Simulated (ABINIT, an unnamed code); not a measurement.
# A GW run on KZnF3 (Pm-3m) in ABINIT, with inputs changed, part 2 of 2

Aim: change inputs of a GW run on KZnF3 (Pm-3m) and see what moves.

ABINIT 10.8.3.22 (patched build); LDA and many-body steps on it, plane waves. Known limits of the many-body steps: not at the basis limit; d shell near the gap, gap tends to lie low; coarse k mesh.

So far. Step 3 (Base): The gap on the mesh goes from 3.74 eV to 7.88 eV, a correction of +4.15 eV. Step 4 (No symmetry in the self-energy): Against G0W0 in ABINIT (2×2×2 mesh, 69 bands, screening to 114.3 eV, Godby-Needs plasmon pole), the gap moves by −0.002 eV.

**5. Point off the mesh**

Level of this step: G0W0 on LDA, plane waves, norm-conserving pseudopotentials (ABINIT).

The input, run.abi:

```
acell 3*1.0 Angstrom
rprim 
  4.050000000000 0.000000000000 0.000000000000
  0.000000000000 4.050000000000 0.000000000000
  0.000000000000 0.000000000000 4.050000000000
ntypat 3
znucl 19 30 9
natom 5
typat 1 2 3 3 3
xred 
  0.000000000000 0.000000000000 0.000000000000
  0.500000000000 0.500000000000 0.500000000000
  0.500000000000 0.500000000000 0.000000000000
  0.000000000000 0.500000000000 0.500000000000
  0.500000000000 0.000000000000 0.500000000000
pp_dirpath "pseudos"
pseudos "K.upf, Zn.upf, F.upf"
ecut 36
ngkpt 2 2 2
nshiftk 1
shiftk 0 0 0
kptopt 1
chksymbreak 0
istwfk *1
occopt 1
irdwfk 1
optdriver 4
nband 69
gwcalctyp 0
ecutsigx 36
symsigma 1
nkptgw 1
kptgw 
  0.137 0.291 0
bdgw 
  25 26
ecuteps 4.2
irdscr 1
ppmodel 1
indata_prefix "in"
outdata_prefix "out"
tmpdata_prefix "tmp"
```

Run with:

```sh
> abinit run.abi > log
```

What it wrote:

```text
.Version 10.8.3.22 of ABINIT. v10.8.2 released Aug 2026.

 Symmetries : space group Pm -3 m (#221); Bravais cP (primitive cubic)
================================================================================
 Values of the parameters that define the memory need of the present run
     intxc =       0    ionmov =       0      iscf =       7    lmnmax =       6
     lnmax =       6     mgfft =      45  mpssoang =       3    mqgrid =    3001
     natom =       5  nloc_mem =       1    nspden =       1   nspinor =       1
    nsppol =       1      nsym =      48    n1xccc =    2501    ntypat =       3
    occopt =       1   xclevel =       1
-    mband =          69        mffmem =           1         mkmem =           4
       mpw =        4680          nfft =       91125          nkpt =           4
================================================================================
  Rough estimation (10% accuracy) of disk space for files :
================================================================================

--------------------------------------------------------------------------------
------------- Echo of variables that govern the present computation ------------
--------------------------------------------------------------------------------
 -outvars: echo values of preprocessed input variables --------
            acell      1.8897261259E+00  1.8897261259E+00  1.8897261259E+00 Bohr

             bdgw          25      26
      chksymbreak           0
             ecut      3.60000000E+01 Hartree
          ecuteps      4.20000000E+00 Hartree
         ecutsigx      3.60000000E+01 Hartree
          ecutwfn      3.60000000E+01 Hartree
-          fftalg         112
           irdscr           1
           irdwfk           1

              ixc       -1012
[...]
- 19.00000   9.00000  180309                  znucl, zion, pspdat
12 -1012 2 -1 2170                            pspcod,pspxc,lmax,lloc,mmax
     nproj     2     2     2
  pspatm : epsatm=    8.21740868
         --- l  ekb(1:nproj) -->
[...]
pspatm: atomic psp has been read  and splines computed

- Zn Generated using ONCVPSP code by D. R. Hamann
- 30.00000  20.00000  180309                  znucl, zion, pspdat
12 -1012 2 -1 1296                            pspcod,pspxc,lmax,lloc,mmax
     nproj     2     2     2
  pspatm : epsatm=   26.73031766
         --- l  ekb(1:nproj) -->
[...]
pspatm: atomic psp has been read  and splines computed

- F Generated using ONCVPSP code by D. R. Hamann
-  9.00000   7.00000  201202                  znucl, zion, pspdat
12 -1012 2 -1 824                             pspcod,pspxc,lmax,lloc,mmax
     nproj     2     2     1
  pspatm : epsatm=    4.94580260
         --- l  ekb(1:nproj) -->
             0    6.487052    1.061847
             1   -4.029087   -1.312559
             2   -2.364936
 pspatm: atomic psp has been read  and splines computed

   2.48925671E+03                                ecore*ucvol(ha*bohr**3)
--------------------------------------------------------------------------------

 ==== K-mesh for the wavefunctions ====
 Number of points in the irreducible wedge :     4
 Reduced coordinates and weights :

     1)     0.00000000E+00  0.00000000E+00  0.00000000E+00       0.12500
     2)     5.00000000E-01  0.00000000E+00  0.00000000E+00       0.37500
     3)     5.00000000E-01  5.00000000E-01  0.00000000E+00       0.37500
     4)     5.00000000E-01  5.00000000E-01  5.00000000E-01       0.12500

 Together with 48 symmetry operations and time-reversal symmetry
 yields     8 points in the full Brillouin Zone.

--- !ERROR
message: |
    k-point [ 1.3700E-01,  2.9100E-01,  0.0000E+00]  not in the list of k points treated in the preparatory SCF run.
     Change kptgw, or shiftk of previous run.

--- from the log ---
k-point [ 1.3700E-01,  2.9100E-01,  0.0000E+00]  not in the list of k points treated in the preparatory SCF run.
     Change kptgw, or shiftk of previous run.
```

The run stopped with an error.

The program's words: k-point [ 1.3700E-01,  2.9100E-01,  0.0000E+00]  not in the list of k points treated in the preparatory SCF run. Change kptgw, or shiftk of previous run.

The fault put into this input: point off the mesh.

**6. Side by side**

```
                           run   mesh  bands  screening cutoff (eV)  DFT gap (eV)  gap on the mesh (eV)  direct (eV)  ε∞ used
                          base  2×2×2     69                  114.3         3.736                 7.883        9.416     2.40
no symmetry in the self-energy  2×2×2     69                  114.3         3.736                 7.881        9.415     2.40
```

**7. Outcome**

| Item | Value |
| --- | --- |
| base | 7.883 eV |
| no symmetry in the self-energy | 7.881 eV |
| known limits | not at the basis limit; d shell near the gap, gap tends to lie low; coarse k mesh |

**Reading.** No symmetry in the self-energy: −0.002 eV against base (keys changed: symsigma). Bands and cutoff are finite, so the gap is not at the basis limit. The miss can reach some tenths of an eV and take either sign; the mesh is an error of its own. In the G0W0 runs levels were corrected at 2 k points alone, so a gap called «on the mesh» is the least over those, and an edge elsewhere would be missed. The 2×2×2 mesh is coarse for this cell, which bears on the long-range parts of exchange and screening. This is the ideal cubic cell; many perovskites, halides above all, are cubic only on average, and local tilts or off-centring can widen the gap. A d shell, filled or nearly so, lies near the gap. One-shot GW converges very slowly in bands there, not always from below, and on a semilocal start the gap tends to come out low; starts rich in exact exchange can overshoot instead.

[Paths, hosts, dates, memory and timing lines, banners, echoed tables and standing remarks are left out of the program output.]

[Logs are printed without paths, hosts, clocks, repeated set-up lines and the standing remarks that a program may print on its own settings, such as how far it seeks lower states.]

[Runs of the session that timed out or met a known fault of the program may be left out.]

[Hosts, paths, dates, database ids (printed as entryN), source tags and the programs' standing remarks are cut or masked in the printed files.]

[G0W0 gaps are taken among the corrected bands and points alone; a level outside them can change the order at an edge.]

[Where the unnamed code stands beside ABINIT at settings called matched, ABINIT's density can come from a denser mesh and the files from another edition; pairs whose starting gaps differed by over 0.03 eV were left out, so agreement reads better than it is.]
